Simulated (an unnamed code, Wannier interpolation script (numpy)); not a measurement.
## LiHg: Hall response under strain

How sensitive is the Hall response of LiHg to the lattice?

Calculated with the unnamed code; PBE, plane waves, spinors with spin–orbit coupling; Wannier interpolation.

Most raw output is cut from this account.

The database entry behind the starting cell differs from later determinations by our own check (0.1 to 0.3 % short, probably kX units), so it need not match the best structure at ambient conditions.

**1. The structure**

Symmetry: Pm-3m, No. 221, cubic system. The conventional cell has a = 3.287 Å, b = 3.287 Å, c = 3.287 Å, α = 90.00°, β = 90.00°, γ = 90.00°. Li has 8 Hg at 2.85 Å nearest. Nearest to Hg lie 8 Li at 2.85 Å. Farther neighbours are not listed.

The cell is taken from the Crystallography Open Database. 

**2. SCF on spinors, the unnamed code**

Without spin–orbit coupling the spin Hall conductivity of a non-magnetic crystal vanishes, so the run uses two-component states. It also sets the energy scale for the windows of the Wannier step. A path through the zone is solved too, as a test for the model.

input.yaml reads:

```yaml
crystal:
  lattice:
    - [3.287, 0.0, 0.0]
    - [0.0, 3.287, 0.0]
    - [0.0, 0.0, 3.287]
  atoms:
    - { symbol: Li, position: [0.0, 0.0, 0.0] }
    - { symbol: Hg, position: [0.5, 0.5, 0.5] }
kpoints:
  mp_grid: { grid: [6, 6, 6] }
  band_path:
    path:
      - [0.0, 0.0, 0.0]
      - [0.0, 0.5, 0.0]
      - [0.5, 0.5, 0.0]
      - [0.0, 0.0, 0.0]
      - [0.5, 0.5, 0.5]
      - [0.0, 0.5, 0.0]
    npoints: 15
scf:
  occupations: { method: fermi_dirac, width: 0.05 }
  n_extra_bands: 15
  max_iter: 120
hamiltonian:
  xc: pbe
magnetization:
  noncollinear: true
  spin_orbit: true
output:
  write_bands: true
  eigenvalues: true
checkpoint:
  write: ck
```

Run with:

```console
dft run input.yaml --threads 4 --pin off --max-ram 9216MiB --backend cpu --events-out ev --progress --plain --runs-dir out
```

Run time: 2.8 s. Hardware: 4 threads of Intel Xeon Platinum 8488C (Sapphire Rapids), shared host; peak memory 0.47 GiB.

This step gave:

```yaml
fermi_energy: 11.31 eV
```

The run, held to time reversal, converged; its Fermi energy lies at 11.31 eV on this program's zero.

**3. Wannier functions**

Hall sums need up to millions of k-points, far too many to solve directly. Wannier functions carry the Hamiltonian from a coarse mesh to any point. States in the frozen window are kept exactly on the mesh, and the wide outer window gives the s and p orbitals states to project on.

Trial orbitals: Li 2s, Li 2p, Hg 6s, Hg 6p and Hg 5d (26 spinor functions). The windows are counted from the Fermi energy of the run before: outer to 36.5 eV above it, frozen to 3.0 eV.

input.yaml, the sections that differ from step 2:

```yaml
kpoints:
  mp_grid: { grid: [6, 6, 6] }
checkpoint:
  read: ck
output:
  wannier:
    kmesh: [4, 4, 4]
    projections:
      - { species: Li, l: s, shell: 2 }
      - { species: Li, l: p, shell: 2 }
      - { species: Hg, l: s, shell: 6 }
      - { species: Hg, l: p, shell: 6 }
      - { species: Hg, l: d, shell: 5 }
    seedname: w
    disentanglement: { window: [2.61, 47.86], frozen_window: [2.61, 14.31] }
# crystal, scf, hamiltonian, magnetization: as in step 2
```

The job ended after 5.8 s (4 threads; peak memory 0.55 GiB).

The run warns that some states missed the solver's threshold; the test on the path below shows whether that reached the model.

The run wrote the overlaps, projections and energies for the next step.

**4. Sums over the zone**

Now the model is summed over the zone. Several meshes show the convergence; the finer ones use the symmetry of the state to skip equivalent points.

A script picks the subspace from the projections, lowers the spread by a short descent, and takes spin and orbital operators from the orthonormalised projections. Pairs of states closer than 0.02 eV are damped in the spin and orbital sums (the key broadening serves the optics alone). Meshes are rounded to multiples of the Wannier mesh, and the results are averaged over the point group, which imposes its zeros and equalities. The tops of the windows are set anew from the energies on the Wannier mesh. The key l_leaves_out drops the listed p shells from the orbital operator. 

berry.in reads:

```
seed = w
model = projections
fermi_energy = 11.30609
temperature = 100
threads = 4
electrons = 13
meshes = 28 28 28  64 64 64  96 96 96
reduce_mesh = true
outer_window = 2.61 46.13
frozen_window = 2.61 14.31
subspace_iterations = 15
spread_steps = 150
start = atomic
l_leaves_out = 2 4  # p shells of the metals
broadening = 0.1
bands_file = bands.tsv
path = 0 0 0  0 0.5 0  0.5 0.5 0  0 0 0  0.5 0.5 0.5  0 0.5 0
check_window = 1.5
```

Run with:

```console
python berry.py berry.in
```

It took 29 s on 4 threads; peak memory 0.23 GiB; 1.7 min of CPU time.

The model misses the run's bands near the Fermi energy by more than 50 meV r.m.s. or 400 meV, so its sums are not taken as properties.

Read from the output:

- least singular value of the projections: 0.08698
- miss along the path near the Fermi energy, r.m.s.: 0.1104 eV
- miss along the path near the Fermi energy, largest: 0.2759 eV

**5. SCF on spinors, the unnamed code**

The cell is changed (volume strain +0.030, counted from the unstrained cell), and the chain is run anew.

The cell differs from the one that the last finished run ended in (a 3.287 → 3.320 Å, b 3.287 → 3.320 Å, c 3.287 → 3.320 Å).

input.yaml, the sections that differ from step 3:

```yaml
crystal:
  lattice:
    - [3.31954667, 0.0, 0.0]
    - [0.0, 3.31954667, 0.0]
    - [0.0, 0.0, 3.31954667]
  atoms:
    - { symbol: Li, position: [0.0, 0.0, 0.0] }
    - { symbol: Hg, position: [0.5, 0.5, 0.5] }
kpoints:
  mp_grid: { grid: [6, 6, 6] }
  band_path:
    path:
      - [0.0, 0.0, 0.0]
      - [0.0, 0.5, 0.0]
      - [0.5, 0.5, 0.0]
      - [0.0, 0.0, 0.0]
      - [0.5, 0.5, 0.5]
      - [0.0, 0.5, 0.0]
    npoints: 15
output:
  write_bands: true
  eigenvalues: true
checkpoint:
  write: ck
# scf, hamiltonian, magnetization: as in step 3
```

Run with:

```console
dft run input.yaml --threads 4 --pin off --max-ram 9216MiB --backend cpu --events-out ev --progress --plain --runs-dir out
```

Wall time 2.6 s (4 threads); peak memory 0.46 GiB.

Numbers from this step:

- Fermi energy: 10.88 eV

The run, held to time reversal, converged; its Fermi energy lies at 10.88 eV on this program's zero.

**6. Overlaps and projections**

The Wannier step is made anew for this run.

Trial orbitals: Li 2s, Li 2p, Hg 6s, Hg 6p and Hg 5d (26 spinor functions). The windows are counted from the Fermi energy of the run before: outer to 35.8 eV above it, frozen to 3.0 eV.

input.yaml, the sections that differ from step 5:

```yaml
kpoints:
  mp_grid: { grid: [6, 6, 6] }
checkpoint:
  read: ck
output:
  wannier:
    kmesh: [4, 4, 4]
    projections:
      - { species: Li, l: s, shell: 2 }
      - { species: Li, l: p, shell: 2 }
      - { species: Hg, l: s, shell: 6 }
      - { species: Hg, l: p, shell: 6 }
      - { species: Hg, l: d, shell: 5 }
    seedname: w
    disentanglement: { window: [2.27, 46.72], frozen_window: [2.27, 13.88] }
# crystal, scf, hamiltonian, magnetization: as in step 5
```

Elapsed: 5.5 s, on 4 threads; peak memory 0.57 GiB.

The run warns that some states missed the solver's threshold; the test on the path below shows whether that reached the model.

The run wrote the overlaps, projections and energies for the next step.

**7. Berry-phase sums**

The script again builds its own model from the overlaps and sums it.

berry.in, as its differences from that of step 4:

```diff
@@ -2,3 +2,3 @@
 model = projections
-fermi_energy = 11.30609
+fermi_energy = 10.88407
 temperature = 100
@@ -8,4 +8,4 @@
 reduce_mesh = true
-outer_window = 2.61 46.13
-frozen_window = 2.61 14.31
+outer_window = 2.27 44.89
+frozen_window = 2.27 13.88
 subspace_iterations = 15
```

Run with:

```console
python berry.py berry.in
```

The job ended after 26 s (4 threads; peak memory 0.23 GiB; 93 s of CPU time).

The model misses the run's bands near the Fermi energy by more than 50 meV r.m.s. or 400 meV, so its sums are not taken as properties.

Read from the output:

```
least singular value of the projections            : 0.09048
miss along the path near the Fermi energy, r.m.s.  : 0.1058 eV
miss along the path near the Fermi energy, largest : 0.2627 eV
```

**8. SCF on spinors, the unnamed code**

The cell is changed (volume strain -0.060, counted from the unstrained cell), and the chain is run anew.

The cell differs from the one that the last finished run ended in (a 3.320 → 3.220 Å, b 3.320 → 3.220 Å, c 3.320 → 3.220 Å).

input.yaml, the sections that differ from step 6:

```yaml
crystal:
  lattice:
    - [3.21989954, 0.0, 0.0]
    - [0.0, 3.21989954, 0.0]
    - [0.0, 0.0, 3.21989954]
  atoms:
    - { symbol: Li, position: [0.0, 0.0, 0.0] }
    - { symbol: Hg, position: [0.5, 0.5, 0.5] }
kpoints:
  mp_grid: { grid: [7, 7, 7] }
  band_path:
    path:
      - [0.0, 0.0, 0.0]
      - [0.0, 0.5, 0.0]
      - [0.5, 0.5, 0.0]
      - [0.0, 0.0, 0.0]
      - [0.5, 0.5, 0.5]
      - [0.0, 0.5, 0.0]
    npoints: 15
output:
  write_bands: true
  eigenvalues: true
checkpoint:
  write: ck
# scf, hamiltonian, magnetization: as in step 6
```

Run with:

```console
dft run input.yaml --threads 4 --pin off --max-ram 9216MiB --backend cpu --events-out ev --progress --plain --runs-dir out
```

Run time: 2.7 s. Hardware: 4 threads; peak memory 0.46 GiB.

This step gave:

```yaml
fermi_energy: 12.26 eV
```

The run, held to time reversal, converged; its Fermi energy lies at 12.26 eV on this program's zero.

**9. Wannier functions**

Trial orbitals: Li 2s, Li 2p, Hg 6s, Hg 6p and Hg 5d (26 spinor functions). The windows are counted from the Fermi energy of the run before: outer to 38.1 eV above it, frozen to 3.0 eV.

input.yaml, the sections that differ from step 8:

```yaml
kpoints:
  mp_grid: { grid: [7, 7, 7] }
checkpoint:
  read: ck
output:
  wannier:
    kmesh: [4, 4, 4]
    projections:
      - { species: Li, l: s, shell: 2 }
      - { species: Li, l: p, shell: 2 }
      - { species: Hg, l: s, shell: 6 }
      - { species: Hg, l: p, shell: 6 }
      - { species: Hg, l: d, shell: 5 }
    seedname: w
    disentanglement: { window: [3.35, 50.36], frozen_window: [3.35, 15.26] }
# crystal, scf, hamiltonian, magnetization: as in step 8
```

It took 5.3 s on 4 threads; peak memory 0.56 GiB; 15 s of CPU time.

The run warns that some states missed the solver's threshold; the test on the path below shows whether that reached the model.

The run wrote the overlaps, projections and energies for the next step.

**10. Sums over the zone**

berry.in reads:

```
seed = w
model = projections
fermi_energy = 12.26421
temperature = 100
threads = 4
electrons = 13
meshes = 32 32 32  64 64 64  96 96 96
reduce_mesh = true
outer_window = 3.35 48.82
frozen_window = 3.35 15.26
subspace_iterations = 15
spread_steps = 150
start = atomic
broadening = 0.1
bands_file = bands.tsv
path = 0 0 0  0 0.5 0  0.5 0.5 0  0 0 0  0.5 0.5 0.5  0 0.5 0
check_window = 1.5
```

Run with:

```console
python berry.py berry.in
```

It took 33 s on 4 threads; peak memory 0.23 GiB; 1.9 min of CPU time.

The model misses the run's bands near the Fermi energy by more than 50 meV r.m.s. or 400 meV, so its sums are not taken as properties.

Numbers from this step:

- least singular value of the projections: 0.08043
- miss along the path near the Fermi energy, r.m.s.: 0.1272 eV
- miss along the path near the Fermi energy, largest: 0.3146 eV

**11. Results**

```json
{"comparison": "none obtained"}
```

**Reading.** Fewer than two runs gave values that stand (unstrained: the model missed its limits, volume strain +0.030: the model missed its limits and volume strain -0.060: the model missed its limits), so the series gives no comparison.

[Logs and program files are shortened in this print: banners, set-up blocks, solver, clock and traceback lines can be left out without a mark of their own.]

[Logs are printed without paths, hosts, clocks, repeated set-up lines and the standing remarks that a program may print on its own settings, such as how far it seeks lower states.]

[Hosts, paths, dates, database ids (printed as entryN), source tags and the programs' standing remarks are cut or masked in the printed files.]

[Where a cell is said to come from a database of computed structures, the database is the Materials Project.]

[Lattice constants of own cells that a recipe calls measured were typed without a cited source.]
